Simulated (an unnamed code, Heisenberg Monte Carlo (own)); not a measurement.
**Nickel: the spin model worked by hand**

Given the computed couplings of Nickel, work out by hand what they imply, and check the program's own numbers.

Method: LDA; plane-wave spin-polarised DFT, collinear, default PAW files, exchange couplings from one run's states, in the unnamed code.

In doubt: couplings from runs with rigid moments are approximate, which bears on exchange couplings and what follows from them.

**1. The structure**

It takes space group Fm-3m (No. 225, cubic). Conventional cell: a = 3.524 Å, b = 3.524 Å, c = 3.524 Å, α = 90.00°, β = 90.00°, γ = 90.00°. Nearest to Ni lie 12 Ni at 2.49 Å.

**2. What the run gave**

The input, input.yaml:

```yaml
crystal:
  lattice:
    - [0.0, 1.761935, 1.761935]
    - [1.761935, 0.0, 1.761935]
    - [1.761935, 1.761935, 0.0]
  atoms:
    - { symbol: Ni, position: [0.0, 0.0, 0.0], spin: 0.6 }
magnetization:
  spin_polarized: true
kpoints:
  mp_grid: { grid: [22, 22, 22] }
  band_path:
    path:
      - [0.0, 0.0, 0.0]
      - [0.5, 0.0, 0.5]
      - [0.625, 0.25, 0.625]
      - [0.375, 0.375, 0.75]
      - [0.0, 0.0, 0.0]
      - [0.5, 0.5, 0.5]
      - [0.5, 0.25, 0.75]
    npoints: 11
hamiltonian:
  xc: lda
scf:
  occupations: { method: fermi_dirac, width: 0.1 }
  lower_state_search: "off"
output:
  write_bands: true
  eigenstates:
    nscf_kmesh: { grid: [24, 24, 24] }
    top_band: c18
    exchange_couplings: { magnetic: [{ species: Ni }] }
checkpoint:
  read: ground.run
```

Started as:

```
$ dft run input.yaml --threads 2 --pin off --max-ram 5120MiB --backend cpu --events-out ev --progress --plain --runs-dir out
```

Numbers of over 12 decimals in the logs are rounded to 6 here.

The program printed:

```text
[...]
k-point 0 ↑: bands = [... 5 lower, 15.2104, 15.2104, 15.2104, 16.3552, 16.3552, 41.1118, 44.9085, 44.9085, ... 1 higher]
  k-point 1 ↑: bands = [... 5 lower, 15.1890, 15.2289, 15.2289, 16.3471, 16.3471, 40.8685, 43.6900, 44.6717, ... 1 higher]
  k-point 2 ↑: bands = [... 5 lower, 15.1289, 15.2800, 15.2800, 16.3276, 16.3276, 39.6972, 42.4847, 44.1846, ... 1 higher]
  k-point 327 ↓: bands = [... 5 lower, 14.8853, 15.3038, 16.8904, 17.9355, 24.7831, 26.1320, 27.7006, 28.6916, ... 1 higher]
[key lines of the parts left out:]
SCF converged after 2 iterations
Magnetization: 0.6056 μB (9.3028 up, 8.6972 down)
Free energy (F): -5773.351666 eV
Fermi energy:    17.572698 eV
```

Run time: 18 min. Hardware: 2 threads of Arm Neoverse V2, shared host; peak memory 1.6 GiB; 37 min of CPU time.

This run about the ferromagnetic state, at constrained moments, gave the couplings below. The convention is E = −Σ J_ij e_i·e_j over ordered pairs of unit vectors, so every pair counts twice and J > 0 favours parallel moments. The Ni atoms that carry the moments see the same couplings, so one of them stands for all; s is +1 for neighbours whose moment is parallel in this state and −1 for opposed ones.

```tsv
distance (Å)	neighbours z	s	J (meV)
2.49	12	+1	5.21
3.52	6	+1	-0.996
4.32	24	+1	0.424
4.98	12	+1	-0.00338
5.57	24	+1	-0.0028
6.10	8	+1	-0.243
6.59	48	+1	0.138
7.05	6	+1	-0.0139
7.48	24	+1	-0.0206
7.48	12	+1	-0.323
```

Shells beyond 7.48 Å are left out: from this cut on the running sum stays, over the next shells, within 2.5 % of the sum out to 10.0 Å, so closeness to the program's value is partly built in; the exercise shows the formula.

**3. The molecular field**

Replace the neighbours of one spin by their thermal mean, ⟨e_j⟩ = s_j m ẑ. Since each pair enters the energy twice, the spin feels E = −h e_z with h = 2 J₀ m and J₀ = Σ z s J. A classical unit vector in this field has m = L(h/k_BT), and the Langevin function starts as L(x) ≈ x/3. A solution with m ≠ 0 first appears where 2 J₀/(3 k_BT) = 1.

| distance (Å) | z × s × J | term (meV) | running J₀ (meV) | 2 J₀/3k_B (K) |
| --- | --- | --- | --- | --- |
| 2.49 | 12 × (+1) × (5.21) | 62.5 | 62.5 | 484 |
| 3.52 | 6 × (+1) × (-0.996) | -5.98 | 56.5 | 437 |
| 4.32 | 24 × (+1) × (0.424) | 10.2 | 66.7 | 516 |
| 4.98 | 12 × (+1) × (-0.00338) | -0.0406 | 66.7 | 516 |
| 5.57 | 24 × (+1) × (-0.0028) | -0.0672 | 66.6 | 515 |
| 6.10 | 8 × (+1) × (-0.243) | -1.94 | 64.7 | 500 |
| 6.59 | 48 × (+1) × (0.138) | 6.62 | 71.3 | 552 |
| 7.05 | 6 × (+1) × (-0.0139) | -0.0834 | 71.2 | 551 |
| 7.48 | 24 × (+1) × (-0.0206) | -0.494 | 70.7 | 547 |
| 7.48 | 12 × (+1) × (-0.323) | -3.88 | 66.8 | 517 |

With k_B = 0.08617 meV/K: T = 2 × 66.84 / (3 × 0.08617) = 517 K. The program, summing all shells, gives 529 K.

**4. A magnon energy**

A small precession e_i ∝ exp(iq·R_i) about the ferromagnet obeys ħω(q) = (2g/μ)[J(0) − J(q)], without damping, with g = 2, μ = 0.6033 the moment in Bohr magnetons that a rotation carries, and J(q) = Σ J cos(q·R). At the point X, q = (0.500, 0.000, 0.500) in fractions of the reciprocal vectors:

| distance (Å) | z | Σ cos(q·R) | (z − Σ cos) × J (meV) |
| --- | --- | --- | --- |
| 2.49 | 12 | -4.00 | 83.4 |
| 3.52 | 6 | 6.00 | 0 |
| 4.32 | 24 | -8.00 | 13.6 |
| 4.98 | 12 | 12.00 | 0 |
| 5.57 | 24 | -8.00 | -0.0896 |
| 6.10 | 8 | 8.00 | 0 |
| 6.59 | 48 | -16.00 | 8.83 |
| 7.05 | 6 | 6.00 | 0 |
| 7.48 | 24 | -8.00 | -0.659 |
| 7.48 | 12 | -4.00 | -5.17 |

The sum is 99.8 meV, so ħω = 4 × 99.84 / 0.6033 = 662 meV. The program's branch has 649 meV there.

**5. What came out**

| Property | Result |
| --- | --- |
| J₀ from the table | 66.8 meV |
| mean-field temperature by hand | 517 K |
| mean-field temperature of the program | 529 K |
| magnon at X, by hand and by the program | 662 and 649 meV |

**Reading.** The table gives J₀ = 66.8 meV and a mean-field temperature of 517 K, 2.3 % from the program's value. Summed by distance, the neighbours at 2.49 Å support the order most, with 62.5 meV. The negative terms, 7 of 10, work against the order and lower J₀ by 12.5 meV together. Fluctuations lower the estimate: 420 K by Tyablikov, 403 K by Monte Carlo (own code), smoothed heat-capacity peak and 450 K by its susceptibility peak, against 529 K in mean field.

To bear in mind: In sibling runs with other settings (the kind of rotation; 1 of 1 at rigid moments) this order has 351 K in mean field. This exercise is set only for crystals whose listed pairs give the program's mean-field value within 4 %, so that agreement is no test of the method. Temperatures are for classical spins of fixed length. Moments collapsed or turned in other starts, so a Heisenberg model is a rough guide here. The cell is a database entry; whether it is the phase that this substance takes at low temperature was not checked, so the results belong to this structure alone. The program's own search for lower states was off in the run that this rests on.

[Logs and program files are shortened in this print: banners, set-up blocks, solver, clock and traceback lines can be left out without a mark of their own.]

[Logs are printed without paths, hosts, clocks, repeated set-up lines and the standing remarks that a program may print on its own settings, such as how far it seeks lower states.]

[Hosts, paths, dates, database ids (printed as entryN), source tags and the programs' standing remarks are cut or masked in the printed files.]

[Where a cell is said to come from a database of computed structures, the database is the Materials Project.]
